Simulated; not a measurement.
**Vibrations at H_i in Al2ZnS4 (Fd-3m)**

Aim: the vibrational modes that H_i brings to Al2ZnS4 (Fd-3m) at charge +1. Model: a cell of 56 host atoms with 1 H put in, relaxed beforehand.

Calculated with an electronic-structure code; plane-wave PAW DFT, PBEsol; finite-displacement force constants among the atoms nearest to a defect, the others at rest.

### 1. The structure

The cell holds 57 atoms: 16 Al, 8 Zn, 32 S and 1 H. Its edges and angles: a = 9.974 Å, b = 9.974 Å, c = 9.974 Å, α = 90.0°, β = 90.0°, γ = 90.0°. It derives from Al2ZnS4 (space group Fd-3m). Nearest the centre at fractional (0.463, 0.537, 0.537): S26 at 1.55 Å, H57 at 1.95 Å, Al1 at 2.11 Å, Al6 at 2.12 Å, S51 at 2.25 Å, Al12 at 2.27 Å, S33 at 2.30 Å, S56 at 2.32 Å. The cell carries charge +1.

The cell's shortest repeat is 10.0 Å.

### 2. Vibrational modes, charge +1

Forces under small displacements give the force constants. A mode that lives on the defect needs only the atoms around it, at up to six displacements each.

The 5 atoms nearest to the defect's light atom are displaced in turn, the others stay at rest.

File phon.qp1/input.yaml:

```yaml
crystal:
  lattice:
    - [9.9740448, 0.0, 0.0]
    - [0.0, 9.9740448, 0.0]
    - [0.0, 0.0, 9.9740448]
  atoms:
    - { symbol: Al, position: [0.37236675215, 0.36634094003, 0.62239957997] }
    - { symbol: Al, position: [0.37489608967, 0.87454461078, 0.12130239886] }
    - { symbol: Al, position: [0.87462266096, 0.37279599544, 0.1219011206] }
    - { symbol: Al, position: [0.87551135471, 0.87833650297, 0.62194093965] }
    - { symbol: Al, position: [0.37467099547, 0.12307913729, 0.87245589453] }
    - { symbol: Al, position: [0.37975055414, 0.62463417095, 0.36206899483] }
    - { symbol: Al, position: [0.87531362178, 0.12322090719, 0.3711581682] }
    - { symbol: Al, position: [0.87683980936, 0.62366464359, 0.87589330128] }
    - { symbol: Al, position: [0.12375409763, 0.12439976884, 0.62194886432] }
    - { symbol: Al, position: [0.12502638575, 0.62284896169, 0.12431161886] }
    - { symbol: Al, position: [0.62509079508, 0.12274013112, 0.12078519498] }
    - { symbol: Al, position: [0.6605666022, 0.62007521567, 0.61268589897] }
    - { symbol: Al, position: [0.12400049414, 0.37124053199, 0.8738183165] }
    - { symbol: Al, position: [0.12549550989, 0.87502009195, 0.37025830719] }
    - { symbol: Al, position: [0.6243365283, 0.37112396611, 0.3706211261] }
    - { symbol: Al, position: [0.62585084336, 0.87352668782, 0.87057225021] }
    - { symbol: Zn, position: [0.25027273952, 0.24913372126, 0.2473164203] }
    - { symbol: Zn, position: [0.2320119396, 0.7608321461, 0.75867650006] }
    - { symbol: Zn, position: [0.74808196421, 0.25041839116, 0.74744747247] }
    - { symbol: Zn, position: [0.75033794578, 0.75159763087, 0.24587979902] }
    - { symbol: Zn, position: [-0.00041335021, -0.00171014224, -0.00237033762] }
    - { symbol: Zn, position: [0.00603999369, 0.49240258206, 0.49097085845] }
    - { symbol: Zn, position: [0.50211107854, -0.00360627952, 0.49538463934] }
    - { symbol: Zn, position: [0.50202048039, 0.49550869312, -0.00557193236] }
    - { symbol: S, position: [0.38439252492, 0.11482983367, 0.1135044859] }
    - { symbol: S, position: [0.35576770232, 0.61314623487, 0.62054847966] }
    - { symbol: S, position: [0.88138022679, 0.11698296767, 0.61244460585] }
    - { symbol: S, position: [0.88273541155, 0.61424087725, 0.11548380308] }
    - { symbol: S, position: [0.36508675332, 0.36314592448, 0.86209002517] }
    - { symbol: S, position: [0.36688537772, 0.8628314868, 0.3624498785] }
    - { symbol: S, position: [0.86492171884, 0.3638969283, 0.36228632978] }
    - { symbol: S, position: [0.86556548236, 0.86368353623, 0.86251686076] }
    - { symbol: S, position: [0.38425453186, 0.38551098901, 0.3828759432] }
    - { symbol: S, position: [0.38380140712, 0.88294536307, 0.88068362431] }
    - { symbol: S, position: [0.8833025304, 0.38341173118, 0.8812872382] }
    - { symbol: S, position: [0.8848791064, 0.88265221445, 0.38129420332] }
    - { symbol: S, position: [0.36754387804, 0.12939299204, 0.63042064849] }
    - { symbol: S, position: [0.36832114515, 0.63235834681, 0.12645402934] }
    - { symbol: S, position: [0.86547337731, 0.13223070764, 0.13064791208] }
    - { symbol: S, position: [0.88611040942, 0.63395885429, 0.6318716846] }
    - { symbol: S, position: [0.13350623647, 0.36125458045, 0.63193548751] }
    - { symbol: S, position: [0.1344685563, 0.86357312345, 0.13112501505] }
    - { symbol: S, position: [0.6340676096, 0.36368115852, 0.1306432369] }
    - { symbol: S, position: [0.63496915797, 0.8580215877, 0.62902416655] }
    - { symbol: S, position: [0.13400985008, 0.13176902714, 0.86309228061] }
    - { symbol: S, position: [0.13955910961, 0.63285859624, 0.36441545173] }
    - { symbol: S, position: [0.63446969041, 0.13172761881, 0.3622191524] }
    - { symbol: S, position: [0.63335362878, 0.63140189765, 0.85567224738] }
    - { symbol: S, position: [0.11547079829, 0.38266600418, 0.11396861345] }
    - { symbol: S, position: [0.11365115287, 0.88759519426, 0.61152422253] }
    - { symbol: S, position: [0.61389109682, 0.38799746219, 0.61240006671] }
    - { symbol: S, position: [0.61518485834, 0.88196988184, 0.11078405373] }
    - { symbol: S, position: [0.1162163187, 0.11496674628, 0.38105977039] }
    - { symbol: S, position: [0.11405035383, 0.61318689678, 0.88660115847] }
    - { symbol: S, position: [0.6151862924, 0.11365005729, 0.87947083934] }
    - { symbol: S, position: [0.61736333009, 0.61451632752, 0.38183759151] }
    - { symbol: H, position: [0.4620925652, 0.63450970335, 0.70703143751] }
  host:
    repeats: [1, 1, 1]
    atoms:
      - { symbol: Al, position: [0.375, 0.375, 0.625] }
      - { symbol: Al, position: [0.375, 0.875, 0.125] }
      # ... 54 more atoms of the perfect host
total_charge: 1
basis:
  ecutwfc: 420
  xc_grid: 2
hamiltonian:
  xc: pbesol
kpoints:
  mp_grid: { grid: [1, 1, 1] }
scf:
  occupations: { method: fermi_dirac, width: 0.01 }
  max_iter: 80
output: {}
checkpoint:
  read: "../qp1.relax_smeared.run"
  write: "../phon.qp1.run"
  compress: false
  write_wavefunctions: false
  write_every: 100000
phonons:
  supercell: [1, 1, 1]
  displaced_sites: [11, 17, 25, 47, 56]
```

Command:

```sh
$ dft run input.yaml --threads 4 --pin off --max-ram 7536MiB --backend cpu --events-out ev --progress --plain --runs-dir out
```

Numbers of over 12 decimals in the logs are rounded to 6 here.

Output:

```text
[... repeated set-up lines and file paths are left out, and long positions are rounded to six places ...]
Engine: dft, aarch64-unknown-linux-gnu
Pseudopotentials: kind: paw
Pseudopotential: Al, paw, valence charge 3, recommended cutoff 420 eV (normal), Al.paw
Pseudopotential: Zn, paw, valence charge 12, recommended cutoff 420 eV (normal), Zn.paw
Pseudopotential: S, paw, valence charge 6, recommended cutoff 420 eV (normal), S.paw
Pseudopotential: H, paw, valence charge 1, recommended cutoff 420 eV (normal), H.paw
Functional definition: PBEsol
  exchange = pbesol_x
  correlation = pbesol_c
Crystal: 57 atoms, lattice volume = 992.234 Å³
Basis set: ecut = 420 eV, 19381 PW (Γ), exchange–correlation on 144×144×144 points (8 copies of the dense FFT grid, shifted against one another)
Bands: 225, of which v1, the nominal top of the filled ones, is band 168 counted from 1 (167 counted from 0)
Symmetry: 1 space group operations
k-points: 1
Non-local potential: Al, projectors of the file, l = 0: 2, l = 1: 2, l = 2: 1
Non-local potential: Zn, projectors of the file, l = 0: 2, l = 1: 2, l = 2: 3, l = 3: 1
Non-local potential: S, projectors of the file, l = 0: 2, l = 1: 2, l = 2: 2
Non-local potential: H, projectors of the file, l = 0: 2, l = 1: 1
PAW form: soft (Blöchl's): semilocal exchange-correlation on the pseudo side does not see the compensation charge
PAW frozen core: Al, regenerated for the run's functional, and the local potential with it (the file was generated under x = pbe(κ = 0.804, μ = 0.219515), c = pbe(β = 0.066725))
PAW frozen core: Zn, regenerated for the run's functional, and the local potential with it (the file was generated under x = pbe(κ = 0.804, μ = 0.219515), c = pbe(β = 0.066725))
PAW frozen core: S, regenerated for the run's functional, and the local potential with it (the file was generated under x = pbe(κ = 0.804, μ = 0.219515), c = pbe(β = 0.066725))
PAW one-centre angular grid: Al, 110 points (default); XC on 64 Gauss nodes
PAW one-centre angular grid: Zn, 590 points (default); XC on 64 Gauss nodes
PAW one-centre angular grid: S, 110 points (default); XC on 64 Gauss nodes
PAW one-centre angular grid: H, 110 points (default); XC on 64 Gauss nodes
Initial density: read from a saved state, or passed on in memory by an earlier SCF of this step, an earlier step, the calling program or the single point that the run made first
Initial wavefunctions: those read from a saved state, or passed on in memory by an earlier step or the calling program
Functional: x = pbesol(κ = 0.804, μ = 0.123457), c = pbesol(β = 0.046)
iter 1 solved again at ethr=1.94e-11 eV; its pass at ethr=3.10e-3 eV (dr2=6.53e-8 eV) is discarded
SCF iter   1: F=—  HF=-63036.586602 eV  |F-HF|=—  |Δ(HF+E_count)|=         —  Δρ=2.76e-6  dr2=6.52e-8  ethr=1.94e-11  ⟨swp⟩=2.0  Hψ=626  notcnv=0
preconditioner: auto → Resta (q_TF=auto, 2.278 Å⁻¹)  ε∞=5.2  [insulator: Δε(μ)=2.295 eV  Ē_g=10.602 eV  σ=0.010 eV  W_gap=1.00  n_scr=202 (ndim 8)  ℏωp=21.6 eV  f_vac=0.000  D(μ)=0.00/eV (n_scr^D=0)  ε∞_Penn≈5.2]
SCF iter   2: F=—  HF=-63036.586602 eV  |F-HF|=—  |Δ(HF+E_count)|=   6.78e-9  Δρ=1.50e-6  dr2=2.41e-8  ethr=1.94e-11  ⟨swp⟩=2.0  Hψ=361  notcnv=0
SCF iter   3: F=—  HF=-63036.586602 eV  |F-HF|=—  |Δ(HF+E_count)|=  8.59e-10  Δρ=8.42e-7  dr2=1.09e-8  ethr=7.16e-12  ⟨swp⟩=2.0  Hψ=289  notcnv=0
SCF iter   4: F=—  HF=-63036.586602 eV  |F-HF|=—  |Δ(HF+E_count)|=   4.02e-9  Δρ=2.58e-7  dr2=1.09e-9  ethr=3.25e-12  ⟨swp⟩=2.0  Hψ=355  notcnv=0
SCF iter   5: F=—  HF=-63036.586602 eV  |F-HF|=—  |Δ(HF+E_count)|=  4.15e-10  Δρ=8.58e-8  dr2=6.84e-11  ethr=1.00e-12  ⟨swp⟩=2.0  Hψ=319  notcnv=0
SCF iter   6: F=-63036.586602 eV  HF=-63036.586602 eV  |F-HF|=0.00e0  |Δ(HF+E_count)|=  7.28e-12  Δρ=3.40e-8  dr2=9.51e-12  ethr=1.00e-12  ⟨swp⟩=4.0  Hψ=701  notcnv=0
SCF 1 converged in 6 iterations: F = -63036.586602 eV  dr2 = 9.51e-12
[...]
SCF 6 converged in 9 iterations: F = -63036.586588 eV  dr2 = 2.94e-12
[...]
SCF 7 converged in 10 iterations: F = -63036.586570 eV  dr2 = 2.51e-13
[...]
SCF 8 converged in 9 iterations: F = -63036.586541 eV  dr2 = 4.57e-12
[...]
SCF 9 converged in 10 iterations: F = -63036.586559 eV  dr2 = 2.25e-13
[...]
SCF 10 converged in 9 iterations: F = -63036.586568 eV  dr2 = 2.63e-12
[...]
SCF 11 converged in 10 iterations: F = -63036.586589 eV  dr2 = 1.83e-13
[...]
SCF 12 converged in 9 iterations: F = -63036.586547 eV  dr2 = 3.22e-12
[...]
SCF 13 converged in 10 iterations: F = -63036.586573 eV  dr2 = 2.45e-13
[...]
SCF 14 converged in 9 iterations: F = -63036.586574 eV  dr2 = 5.99e-12
[...]
SCF 27 converged in 10 iterations: F = -63036.586561 eV  dr2 = 8.98e-13
[...]
SCF 28 converged in 9 iterations: F = -63036.586572 eV  dr2 = 3.25e-12
[...]
SCF 29 converged in 10 iterations: F = -63036.586571 eV  dr2 = 7.74e-13
[...]
SCF 30 converged in 9 iterations: F = -63036.586573 eV  dr2 = 3.55e-12
[...]
SCF 31 converged in 10 iterations: F = -63036.586572 eV  dr2 = 8.31e-13
SCF converged after 6 iterations
Free energy (F): -63036.586602 eV
Harris-Foulkes:  -63036.586602 eV  (|F-HF|=0.00e0)
Internal energy: -63036.586602 eV  (E = F + TS)
E sigma→0 (E₀):  -63036.586602 eV
Fermi energy:    7.408184 eV
--- Per-component energies (eV) ---
  E_band       = 309.599183
  E_kinetic    = 4921.291615
  E_local      = -20266.598999  (includes V_loc(G=0)·N_el)
  E_nonlocal   = 5982.462496
  E_hartree    = 8393.777581
  E_xc         = -4826.428199
  E_vxc        = -3730.022989  (∫ρ·V_xc dr)
  E_paw        = -40295.519505  (= ΣΔE_a)
  E_vpaw       = -3385.084246  (= ΣTr[D̂ρ^β])
  E_aug_tail   = -0.004010  (compensation charges beyond the density's cutoff)
  E_ewald      = -16954.235021
  E_core_change = 8.667441  (= ΣΔE_core)
  E_smearing   = -0.000000  (= −TS)
  E_closure    = 0.000000  (closes the sum)
  E_deformation_potential = 13.413782  (in the stress; not in F)
  Σ components = -63036.586602   (vs F -63036.586602, Δ=0.00e0)
--- Forces (eV/Å), atoms counted from 1 ---
  atom   1  Al    -0.00137488    -0.00041789    -0.00199219
  atom   2  Al     0.00156276    -0.00244112    -0.00043880
  [... 3 atoms left out ...]
  atom   6  Al    -0.00259456     0.00028613     0.00979829
  [... 5 atoms left out ...]
  atom  12  Al     0.00256929     0.00033837     0.00017180
  [... 2 atoms left out ...]
  atom  15  Al    -0.00050260     0.00138307    -0.00119686
  [... 10 atoms left out ...]
  atom  26  S     -0.00356518    -0.00410324    -0.00516552
  [... 6 atoms left out ...]
  atom  33  S     -0.00018342    -0.00153364    -0.00111739
  [... 14 atoms left out ...]
  atom  48  S      0.00110253     0.00179327    -0.00215585
  [... 2 atoms left out ...]
  atom  51  S      0.00058142    -0.00166780    -0.00081749
  [... 4 atoms left out ...]
  atom  56  S      0.00216303     0.00020702    -0.00192008
  atom  57  H      0.00350116     0.00127821    -0.00075534
  max |Σ_I F_I| component: 2.22e-6 eV/Å
--- Band table (eV) ---
  k-point 0: bands = ["-7.7531", "-7.1875", "-6.9066", "-6.8455", [... 217 left out ...] "13.5851", "13.5868", "13.6147", "13.6349"]
--- Phonons: 30 displaced members + reference (amplitude 0.0025 Å, Σ member SCF iterations 284) ---
  symmetry images taken by strict's conditions (phonons.symmetry_images: auto; settled by no image being taken that strict refuses)
  force constants formed among 5 of 57 sites (Al 11, Zn 17, S 25, S 47, H 56); the other 52 at rest. The modes move the named sites alone.
  the frequencies, the zero-point energy and the sums are of the block with the acoustic sum rule laid on its rows. Row sums over every site: 1.7e-4 eV/Å² at the most
  transpose residual: 7.5e-5 eV/Å²
  largest component of a force at the reference: 5.2e-3 eV/Å on a named site, 9.8e-3 eV/Å on a site at rest
  frequencies among the named sites at Γ of the cell (cm⁻¹): 121.05 148.37 180.89 193.81 211.98 222.59 240.55 283.11 286.22 300.12 339.07 356.16 497.22 779.03 2243.87
  unstable modes among the named sites: 0
  frequencies as built, with no sum rule (cm⁻¹): 121.05 148.37 180.89 193.80 211.98 222.59 240.55 283.11 286.22 300.12 339.07 356.16 497.23 779.03 2243.87
  zero-point energy: 0.397001 eV/cell   skipped modes (ω ≤ 0): 0
  not written: the harmonic force-constant file, the file of eigenvectors (these modes' are written with the force constants), the density of states and the dispersion, which are of every site
```

Wall time 3 min (4 threads of Arm Neoverse V1, shared host); peak memory 1.1 GiB.

In the SCF lines HF is the Harris–Foulkes energy and dr2 the Hartree energy of the density residual, in eV; the loop may stop once dr2 is under the threshold and the program's other checks hold. Hψ counts applications of the Hamiltonian.

Frequencies (cm⁻¹): 121, 148, 181, 194, 212, 223, 241, 283, 286, 300, 339, 356, 497, 779, 2244.

The highest modes, neighbours within 0.3 cm⁻¹ together, with the atoms that hold the largest share of the mass-weighted motion:

```
mode (cm⁻¹)  modes  mostly on  share
       2244      1        H57   0.97
        779      1        H57   0.97
        497      1        H57   0.93
        356      1       Al12   0.95
        339      1        S48   0.69
        300      1       Al12   0.79
        286      1       Al12   0.51
        283      1        S26   0.69
        241      1        S48   0.87
        223      1        S48   0.83
        212      1        S26   0.94
        194      1       Zn18   0.99
```

Displacements in the mode at 2244 cm⁻¹, the longest set to 1:

```
atom      x     y      z
 H57   0.78  0.17   0.60
 S26  -0.03  0.00  -0.02
```

The same force constants with one atom's mass changed (harmonic; one of equivalent atoms and modes; a selection: the three modes with most weight on each atom were tried, and rows pass where the shift fits the atom's share). 0.113 u is the muon, whose zero-point motion makes the harmonic value poor.

```
atom  mass (u)  new mass (u)  mode (cm⁻¹)  with the new mass (cm⁻¹)  old over new
 H57     1.008         0.113         2244                      6595         0.340
 H57     1.008         0.113          779                      2298         0.339
 H57     1.008         0.113          497                      1441         0.345
 H57     1.008         2.014         2244                      1613         1.391
 H57     1.008         2.014          779                       560         1.392
 H57     1.008         2.014          497                       368         1.352
 H57     1.008         3.016         2244                      1338         1.677
 H57     1.008         3.016          779                       466         1.670
 H57     1.008         3.016          497                       320         1.551
 S48    32.060        33.968          339                       333         1.019
 S26    32.060        33.968          283                       277         1.023
 S48    32.060        33.968          241                       234         1.026
 S48    32.060        33.968          223                       217         1.024
 S26    32.060        33.968          212                       206         1.028
 S26    32.060        33.968          148                       145         1.021
```

### 3. Results

```yaml
atoms_displaced: 5
highest_modes: 2244, 779, 497, 356 cm⁻¹
highest_mode_lies_on: H57, share 0.97
```

**Reading.** The highest mode among the displaced atoms lies at 2244 cm⁻¹, with a share of 0.97 on H57. More than 3 % above the host's highest zone-centre mode (472 cm⁻¹, from a linear-response run of the host's unit cell, which may be at another functional or a lower cutoff, so it is good to some per cent) lie 2244 cm⁻¹ (H57), 779 cm⁻¹ (H57), 497 cm⁻¹ (H57). A mode above the host's spectrum can't spread into the crystal, and holding atoms can only lower the highest mode, so that one is local unless the host has higher modes off the zone centre. In the relaxed cell the nearest neighbours of H57 are S26 at 1.38 Å, Al12 at 2.20 Å and S48 at 2.26 Å. Deuterium moves the 2244 cm⁻¹ mode to 1613 cm⁻¹, a ratio of 1.391 against √2 = 1.414 for a hydrogen on a fixed wall. These values are harmonic: anharmonicity lowers a free stretch of hydrogen by some per cent, and for hydrogen in a short hydrogen bond or a bridge it is much larger. Limits: harmonic modes at zero temperature, the far atoms held, one cell of 57 atoms sampled at the zone centre, and PBEsol's own bond lengths, which move frequencies by a few per cent.

[Logs are printed without paths, hosts, clocks, repeated set-up lines and the standing remarks that a program may print on its own settings, such as how far it seeks lower states.]

[Hosts, paths, dates, database ids (printed as entryN), source tags and the programs' standing remarks are cut or masked in the printed files.]

[For some hosts the program warned that the k-mesh of the response run may be too coarse for force constants and the static dielectric constant; such warnings are not shown here.]
